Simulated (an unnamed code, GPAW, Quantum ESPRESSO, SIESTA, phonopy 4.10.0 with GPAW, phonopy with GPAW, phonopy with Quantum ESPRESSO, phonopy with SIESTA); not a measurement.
# CsPbCl3 (Pm-3m): zone-centre modes from displaced atoms, part 3 of 3

Wanted: relaxed cell and Γ modes of CsPbCl3 (Pm-3m), from more than one program.

Quantum ESPRESSO 7.5; DFT LDA, plane waves, GBRV ultrasoft pseudopotentials (first level; the others are named where they enter).

So far, highest optical zone-centre mode (no LO-TO term) (cm⁻¹): step 5 (force constants by phonopy, Quantum ESPRESSO LDA (own cell)) 157; step 7 (force constants by phonopy, GPAW LDA) 153; step 10 (force constants by phonopy, SIESTA LDA DZP) 155.

**13. From forces to phonons, GPAW LDA szp(dzp)**

Level of this step: DFT LDA, scalar-relativistic, numerical atomic orbitals (szp(dzp)), GPAW PAW setups (phonopy 4.10.0 with GPAW).

Contents of phonons.py:

```python
import numpy as np
import phonopy

ph = phonopy.load('phonopy_disp.yaml', produce_fc=False, is_nac=False)
f = np.load('forces.npy')
ph.forces = f - f.mean(axis=1, keepdims=True)
ph.produce_force_constants()
ph.symmetrize_force_constants()
ph.run_qpoints([[0, 0, 0]])
print('THz', np.round(ph.qpoints.frequencies[0], 3))
ph.set_irreps([0, 0, 0], degeneracy_tolerance=0.05)
ph.show_irreps()
```

On the command line:

```sh
> python phonons.py
```

Log:

```text
THz [-1.931 -1.931 -1.931 -1.327 -1.327 -1.327 -0.    -0.    -0.     1.415
  1.415  1.415  5.376  5.376  5.376]

-------------------------------
  Irreducible representations
-------------------------------
q-point: [0. 0. 0.]
Point group: m-3m
Point group at q-point: m-3m

Original rotation matrices:

     1         2         3         4         5         6
 --------  --------  --------  --------  --------  --------
  1  0  0  -1  0  0   0 -1  0   0  1  0  -1  0  0   1  0  0
  0  1  0   0 -1  0   1  0  0  -1  0  0   0 -1  0   0  1  0
  0  0  1   0  0 -1   0  0  1   0  0 -1   0  0  1   0  0 -1

     7         8         9        10        11        12
 --------  --------  --------  --------  --------  --------
[...]
13        14        15        16        17        18
 --------  --------  --------  --------  --------  --------
[...]
37        38        39        40        41        42
[...]
43        44        45        46        47        48
[...]
Transformation matrix:

 1.000  0.000  0.000
 0.000  1.000  0.000
[...]
C2        sgd       C3        S6        C4        S4
[...]
C3        S6        C2        sgd       C3        S6
[...]
C4        S4        C3        S6        C4        S4
[...]
C3        S6        C2        sgd       C3        S6
 --------  --------  --------  --------  --------  --------
[...]
C2        sgd       C3        S6        C4        S4
 --------  --------  --------  --------  --------  --------
[...]
0  0 -1   0  0  1   0  0 -1   0  0  1   0  0 -1   0  0  1
  0 -1  0   0  1  0  -1  0  0   1  0  0   0  1  0   0 -1  0

Character table:

  1 (  -1.931): T2u
    ( 3,   0.0) ( 3, 180.0) ( 1, 180.0) ( 1,   0.0) ( 1, 180.0) ( 1,   0.0)
    ( 1, 180.0) ( 1,   0.0) ( 1, 180.0) ( 1,   0.0) ( 1,   0.0) ( 1, 180.0)
    ( 1, 180.0) ( 1,   0.0) ( 1,   0.0) ( 1, 180.0) ( 0,   0.0) ( 0,   0.0)
[...]
4 (  -1.327): T1u
[...]
7 (  -0.000): T1u
[...]
10 (   1.415): T1u
[...]
13 (   5.376): T1u
[...]
( 0,   0.0) ( 0,   0.0) ( 1, 180.0) ( 1,   0.0) ( 0,   0.0) ( 0,   0.0)
    ( 1, 180.0) ( 1,   0.0) ( 0,   0.0) ( 0,   0.0) ( 1,   0.0) ( 1, 180.0)
```

Worked out from the results:

```yaml
highest_optical_zone_centre_mode_no_lo_to_term: 179.3 cm⁻¹
lowest_optical_zone_centre_mode: -64.41 cm⁻¹
```

No LO-TO term; unit eigenvectors of the mass-weighted matrix. Modes at Γ, with each element's share of the kinetic energy (negative means imaginary):

| mode | frequency (cm⁻¹) | symmetry | Cs % | Pb % | Cl % |
| --- | --- | --- | --- | --- | --- |
| 1 | -64.4 | T2u | 0 | 0 | 100 |
| 2 | -64.4 | T2u | 0 | 0 | 100 |
| 3 | -64.4 | T2u | 0 | 0 | 100 |
| 4 | -44.3 | T1u | 3 | 11 | 86 |
| 5 | -44.3 | T1u | 3 | 11 | 86 |
| 6 | -44.3 | T1u | 3 | 11 | 86 |
| 7 | 0.0 | T1u | 30 | 46 | 24 |
| 8 | 0.0 | T1u | 30 | 46 | 24 |
| 9 | 0.0 | T1u | 30 | 46 | 24 |
| 10 | 47.2 | T1u | 67 | 28 | 4 |
| 11 | 47.2 | T1u | 67 | 28 | 4 |
| 12 | 47.2 | T1u | 67 | 28 | 4 |
| 13 | 179.3 | T1u | 0 | 14 | 86 |
| 14 | 179.3 | T1u | 0 | 14 | 86 |
| 15 | 179.3 | T1u | 0 | 14 | 86 |

Displacements in mode 1 (-64.4 cm⁻¹), the largest set to 1:
```
Cs1  0.00  0.00  0.00
Pb2  0.00  0.00  0.00
Cl3  0.37  1.00  0.00
Cl4  0.00 -1.00 -1.00
Cl5 -0.37  0.00  1.00
```

Displacements in mode 6 (-44.3 cm⁻¹), the largest set to 1:
```
Cs1 -0.01  0.13 -0.14
Pb2 -0.02  0.21 -0.21
Cl3  0.07 -0.97 -0.24
Cl4 -0.02 -0.97  1.00
Cl5  0.07  0.24  1.00
```

The highest optical mode goes from 157 cm⁻¹ in the first level to 179 cm⁻¹ in the same cell.

**14. Side by side: Quantum ESPRESSO LDA GBRV ultrasoft 40 (own cell) and GPAW LDA szp(dzp)**

Worked out from the results:

| Property | Result |
| --- | --- |
| root-mean-square difference | 20.25 cm⁻¹ |
| largest difference | 30.45 cm⁻¹ |

Optical modes, paired by symmetry label. Frequencies side by side, by row:

| q (reciprocal lattice) | mode | Quantum ESPRESSO LDA GBRV ultrasoft 40 (own cell) (cm⁻¹) | GPAW LDA szp(dzp) (cm⁻¹) |
| --- | --- | --- | --- |
| 0 0 0 | 1 | -38 | -44.26 |
| 0 0 0 | 2 | -38 | -44.26 |
| 0 0 0 | 3 | -38 | -44.26 |
| 0 0 0 | 4 | -33.96 | -64.41 |
| 0 0 0 | 5 | -33.96 | -64.41 |
| 0 0 0 | 6 | -33.96 | -64.41 |
| 0 0 0 | 10 | 34.35 | 47.2 |
| 0 0 0 | 11 | 34.35 | 47.2 |
| 0 0 0 | 12 | 34.35 | 47.2 |
| 0 0 0 | 13 | 156.8 | 179.3 |
| 0 0 0 | 14 | 156.8 | 179.3 |
| 0 0 0 | 15 | 156.8 | 179.3 |

The largest difference on the solved modes is 30.4 cm⁻¹, 19 % of the first level's highest frequency, on a mode that goes from 34i to 64i cm⁻¹.

**15. The ladder**

Results are set side by side.

Optical modes at the zone centre, no LO-TO term. Levels:

| level | volume (Å³/atom) | highest (cm⁻¹) | median (cm⁻¹) | lowest optical (cm⁻¹) | imaginary modes |
| --- | --- | --- | --- | --- | --- |
| Quantum ESPRESSO LDA GBRV ultrasoft 40 (own cell) | 33.69 | 156.8 | 0.2 | -38 | 6 |
| GPAW LDA 500 | 33.69 | 153.2 | 0.2 | -37.1 | 6 |
| SIESTA LDA DZP | 33.69 | 154.8 | 31.7 | 22.8 | 0 |
| GPAW LDA szp(dzp) | 33.69 | 179.3 | 1.5 | -64.4 | 6 |

The highest mode spans 153.2 to 179.3 cm⁻¹ over the rows.

**16. Results**

| Property | Result |
| --- | --- |
| space group after relaxation | Pm-3m |
| highest and lowest optical mode, Quantum ESPRESSO LDA GBRV ultrasoft 40 (own cell) | 157 and -38 cm⁻¹ |
| highest and lowest optical mode, GPAW LDA 500 | 153 and -37 cm⁻¹ |
| highest and lowest optical mode, SIESTA LDA DZP | 155 and 23 cm⁻¹ |
| highest and lowest optical mode, GPAW LDA szp(dzp) | 179 and -64 cm⁻¹ |
| highest optical zone-centre mode (no LO-TO term) (first level) | 156.8 cm⁻¹ |

With Quantum ESPRESSO LDA the optical modes of CsPbCl3 at the zone centre run from 38i to 157 cm⁻¹, so the structure is a saddle point at this level. Without the LO-TO term the highest polar mode is the transverse one. In the first level's cell, GPAW LDA 500 misses Quantum ESPRESSO LDA GBRV ultrasoft 40 by 1.2 %, and SIESTA LDA DZP, the farthest, misses it by 27 % of its highest frequency (root mean square). Of the further levels GPAW LDA 500 and GPAW LDA szp(dzp) stand closest, 14 % apart by the same measure. Imaginary modes count as negative numbers here; near zero a small change of the force constants moves a frequency far, so these shares overstate differences in soft modes and another measure could rank the levels otherwise. The forces of GPAW LDA szp(dzp) don't sum to zero, a ripple of the grid, which takes part in the differences above. Only Quantum ESPRESSO LDA GBRV ultrasoft 40 (own cell), GPAW LDA 500 and GPAW LDA szp(dzp) have imaginary modes at the zone centre. No LO-TO term was added to the displaced-cell results, so polar modes near Γ lack their splitting. These are harmonic frequencies at zero temperature: anharmonic shifts and linewidths and thermal expansion are left out. Spin-orbit coupling is left out, which can matter for the heavy elements here. The unnamed code's run uses PAW files made for PBE under another functional.

Measured cost (LDA, CsPbCl3, 5 atoms, k-mesh 4×4×4), on shared hosts:

| program | run | cutoff | basis | supercell | hardware | wall time |
| --- | --- | --- | --- | --- | --- | --- |
| unnamed code | SCF | 420 eV | – | – | 4 threads of Intel Xeon at 2.70GHz | 2.4 s |

[Host names and launcher messages were left out of these logs when they were recorded.]

[Logs are printed without paths, hosts, clocks, repeated set-up lines and the standing remarks that a program may print on its own settings, such as how far it seeks lower states.]

[Hosts, paths, dates, database ids (printed as entryN), source tags and the programs' standing remarks are cut or masked in the printed files.]
